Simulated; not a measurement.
# TiBe2: parallel and opposed starts

Wanted: the moments of TiBe2 and the energy of each order that was tried.

Method: PBEsol; plane-wave spin-polarised DFT, collinear, default PAW files, self-consistent single point.

This is a report of a sequence of runs, with most program output left out.

**1. Set-up**

The structure is cubic, space group Fd-3m (No. 227). Conventional cell: a = 6.438 Å, b = 6.438 Å, c = 6.438 Å, α = 90.00°, β = 90.00°, γ = 90.00°. Nearest to Ti lie 12 Be at 2.67 Å and 4 Ti at 2.79 Å. Nearest to Be lie 6 Be at 2.28 Å and 6 Ti at 2.67 Å. Farther neighbours are not listed.

**2. Run 1 (ferro ++)**

The first start has every moment pointing the same way.

input.yaml

```yaml
crystal:
  lattice:
    - [0.0, 3.2188595323, 3.2188595323]
    - [3.2188595323, 0.0, 3.2188595323]
    - [3.2188595323, 3.2188595323, 0.0]
  atoms:
    - { symbol: Ti, position: [0.25, 0.25, 0.25], spin: 1.0 }
    - { symbol: Ti, position: [0.0, 0.0, 0.0], spin: 1.0 }
    - { symbol: Be, position: [0.625, 0.125, 0.625] }
    - { symbol: Be, position: [0.625, 0.625, 0.125] }
    - { symbol: Be, position: [0.125, 0.625, 0.625] }
    - { symbol: Be, position: [0.625, 0.625, 0.625] }
magnetization:
  spin_polarized: true
kpoints:
  mp_grid: { grid: [12, 12, 12] }
hamiltonian:
  xc: pbesol
scf:
  occupations: { method: fermi_dirac, width: 0.1 }
  lower_state_search: "off"
checkpoint:
  write: ground.run
  compress: false
  write_wavefunctions: false
  write_every: 100000
```

Launch:

```
dft run input.yaml --threads 4 --pin off --max-ram 8192MiB --backend cpu --events-out ev --progress --plain --runs-dir out
```

Run time: 6.9 s. Hardware: 4 threads of Intel Xeon Platinum 8488C (Sapphire Rapids), shared host; peak memory 0.52 GiB.

Site moment by atom:

```
atom  site moment (μB)
 Ti1             0.687
 Ti2             0.687
 Be3             0.015
 Be4             0.015
 Be5             0.015
 Be6             0.015
```

The run ends ferromagnetic, with moments up to 0.687 μB.

**3. Run 2 (antiferro +−)**

Opposed moments come next; the k mesh has the same density, so that energies compare.

Edit input.yaml of step 2 so:

```diff
@@ -7,3 +7,3 @@
     - { symbol: Ti, position: [0.25, 0.25, 0.25], spin: 1.0 }
-    - { symbol: Ti, position: [0.0, 0.0, 0.0], spin: 1.0 }
+    - { symbol: Ti, position: [0.0, 0.0, 0.0], spin: -1.0 }
     - { symbol: Be, position: [0.625, 0.125, 0.625] }
```

It took 9.8 s on 4 threads; peak memory 0.52 GiB; 36 s of CPU time.

The site moment vanishes on all atoms.

The run ends non-magnetic by the rule used here (no moment over 0.15 μB; the largest is 0.000), 9.87 meV an atom above the first run in free energy.

**4. Start 3: antiferro q=(0,1/2,1/2) +−+−**

Wavevectors q are in fractions of the reciprocal vectors of the first cell as typed.

This order needs a doubled cell of 12 atoms.

input.yaml, the sections that differ from step 3:

```yaml
crystal:
  lattice:
    - [0.0, 3.2188595323, 3.2188595323]
    - [6.4377190646, 0.0, 6.4377190646]
    - [6.4377190646, 3.2188595323, 3.2188595323]
  atoms:
    - { symbol: Ti, position: [0.25, 0.0, 0.25], spin: 1.0 }
    - { symbol: Ti, position: [0.25, 0.5, 0.25], spin: -1.0 }
    - { symbol: Ti, position: [0.0, 0.0, 0.0], spin: 1.0 }
    - { symbol: Ti, position: [0.0, 0.5, 0.0], spin: -1.0 }
    - { symbol: Be, position: [0.625, 0.75, 0.625] }
    - { symbol: Be, position: [0.625, 0.25, 0.625] }
    - { symbol: Be, position: [0.625, 0.25, 0.125] }
    - { symbol: Be, position: [0.625, 0.75, 0.125] }
    - { symbol: Be, position: [0.125, 0.0, 0.625] }
    - { symbol: Be, position: [0.125, 0.5, 0.625] }
    - { symbol: Be, position: [0.625, 0.0, 0.625] }
    - { symbol: Be, position: [0.625, 0.5, 0.625] }
kpoints:
  mp_grid: { grid: [12, 6, 12] }
# magnetization, hamiltonian, scf, checkpoint: as in step 3
```

Wall time 30 s (4 threads); peak memory 1.5 GiB.

Site moment by atom:

| atom | site moment (μB) |
| --- | --- |
| Ti1 | 0.266 |
| Ti2 | -0.266 |
| Ti3 | 0.266 |
| Ti4 | -0.266 |
| Be5 | 0.000 |
| Be6 | 0.000 |
| Be7 | 0.000 |
| Be8 | 0.000 |
| Be9 | -0.004 |
| Be10 | 0.004 |
| Be11 | -0.004 |
| Be12 | 0.004 |

The run ends antiferromagnetic, with moments up to 0.266 μB, 9.18 meV an atom above the first run in free energy.

**5. Start 4: antiferro q=(0,0,1/2) +−+−**

A self-consistent run from these starting moments shows which magnetic state they lead to.

This order needs a doubled cell of 12 atoms.

This run holds the same structure in another cell (b 9.104 → 4.552 Å, c 7.885 → 9.104 Å, α 30.0 → 60.0°, β 54.7 → 60.0°).

input.yaml, the sections that differ from step 4:

```yaml
crystal:
  lattice:
    - [0.0, 3.2188595323, 3.2188595323]
    - [3.2188595323, 0.0, 3.2188595323]
    - [6.4377190646, 6.4377190646, 0.0]
  atoms:
    - { symbol: Ti, position: [0.25, 0.25, 0.125], spin: 1.0 }
    - { symbol: Ti, position: [0.25, 0.25, 0.625], spin: -1.0 }
    - { symbol: Ti, position: [0.0, 0.0, 0.0], spin: 1.0 }
    - { symbol: Ti, position: [0.0, 0.0, 0.5], spin: -1.0 }
    - { symbol: Be, position: [0.625, 0.125, 0.3125] }
    - { symbol: Be, position: [0.625, 0.125, 0.8125] }
    - { symbol: Be, position: [0.625, 0.625, 0.0625] }
    - { symbol: Be, position: [0.625, 0.625, 0.5625] }
    - { symbol: Be, position: [0.125, 0.625, 0.3125] }
    - { symbol: Be, position: [0.125, 0.625, 0.8125] }
    - { symbol: Be, position: [0.625, 0.625, 0.3125] }
    - { symbol: Be, position: [0.625, 0.625, 0.8125] }
kpoints:
  mp_grid: { grid: [12, 12, 6] }
# magnetization, hamiltonian, scf, checkpoint: as in step 4
```

It took 17 s on 4 threads; peak memory 1 GiB; 66 s of CPU time.

The run ends antiferromagnetic, with moments up to 0.522 μB, 4.91 meV an atom above the first run in free energy.

**6. Energies of the orders**

Lowest of the starts tried; no proof of the ground state; «order kept» is no where a typed moment turned over or fell under 0.15 μB. Ranking, by row:

| typed order | final state | order kept | energy over the lowest (meV an atom) | energy (meV a magnetic atom) | largest moment (μB) | net moment (μB a cell) | atoms |
| --- | --- | --- | --- | --- | --- | --- | --- |
| ferro ++ | ferromagnetic | yes | 0 | 0 | 0.687 | 2.016 | 6 |
| antiferro q=(0,0,1/2) +-+- | antiferromagnetic | yes | 4.91 | 14.73 | 0.522 | 0 | 12 |
| antiferro q=(0,1/2,1/2) +-+- | antiferromagnetic | yes | 9.185 | 27.55 | 0.266 | 0 | 12 |
| antiferro +- | non-magnetic | no | 9.866 | 29.6 | 0 | 0 | 6 |

**7. Check by the couplings**

Couplings from a run on the lowest state (constrained moments), the nearest shells, then any above a tenth of the largest J:

| pair | distance (Å) | mean J (meV) | range within the shell (meV) |
| --- | --- | --- | --- |
| Ti–Ti | 2.79 | 19.9 | 0 |
| Ti–Ti | 4.55 | -1.88 | 0 |
| Ti–Ti | 5.34 | -0.370 | 0 |
| Ti–Ti | 6.44 | 0.0247 | 0 |
| Ti–Ti | 7.02 | -0.0702 | 0 |
| Ti–Ti | 7.88 | 0.106 | 0 |
| Ti–Ti | 8.36 | -0.125 | 0.12 |
| Ti–Ti | 9.10 | -0.0551 | 0 |

With E = −Σ J e·e over ordered pairs, summed pair by pair out to 11.15 Å, the orders cost (meV a magnetic atom):

```csv
typed order,self-consistent,from the couplings
ferro ++,0.0,0.0
"antiferro q=(0,0,1/2) +-+-",14.7,7.5
"antiferro q=(0,1/2,1/2) +-+-",27.6,45.1
```

**8. Results**

```
lowest state found                : ferromagnetic (typed ferro ++)
largest site moment in that state : 0.687 μB
net moment a cell in that state   : 2.02 μB
next state                        : antiferromagnetic, 14.7 meV a magnetic atom higher
```

In words: Of the runs that finished, the ferromagnetic state from the start «ferro ++» lies lowest, with moments up to 0.687 μB, 15 meV a magnetic atom below the next, an antiferromagnetic state. 1 of 4 starts lost or turned typed moments, so their energies belong to the state reached, not the one typed. The couplings rank the orders as the self-consistent runs do; the largest miss is 17.5 meV, on an order at 27.6 meV. These are free energies at a smearing of 0.1 eV; extrapolated to zero width the step to the next state is 25.7 meV a magnetic atom.

What this leaves open: Only free energies at a smearing of 0.1 eV are compared; with states at the Fermi level the differences shift at zero width. Only 4 distinct end states were reached, which is no proof of the ground state: further patterns and wavevectors are not in the ranking. The cell is a computed entry of a database, at its computed volume; whether it is the phase that this substance takes at low temperature was not checked, so the results belong to this structure alone. The program's own search for lower states was off in the run that this rests on.

[Logs and program files are shortened in this print: banners, set-up blocks, solver, clock and traceback lines can be left out without a mark of their own.]

[Logs are printed without paths, hosts, clocks, repeated set-up lines and the standing remarks that a program may print on its own settings, such as how far it seeks lower states.]

[Hosts, paths, dates, database ids (printed as entryN), source tags and the programs' standing remarks are cut or masked in the printed files.]

[Where a cell is said to come from a database of computed structures, the database is the Materials Project.]
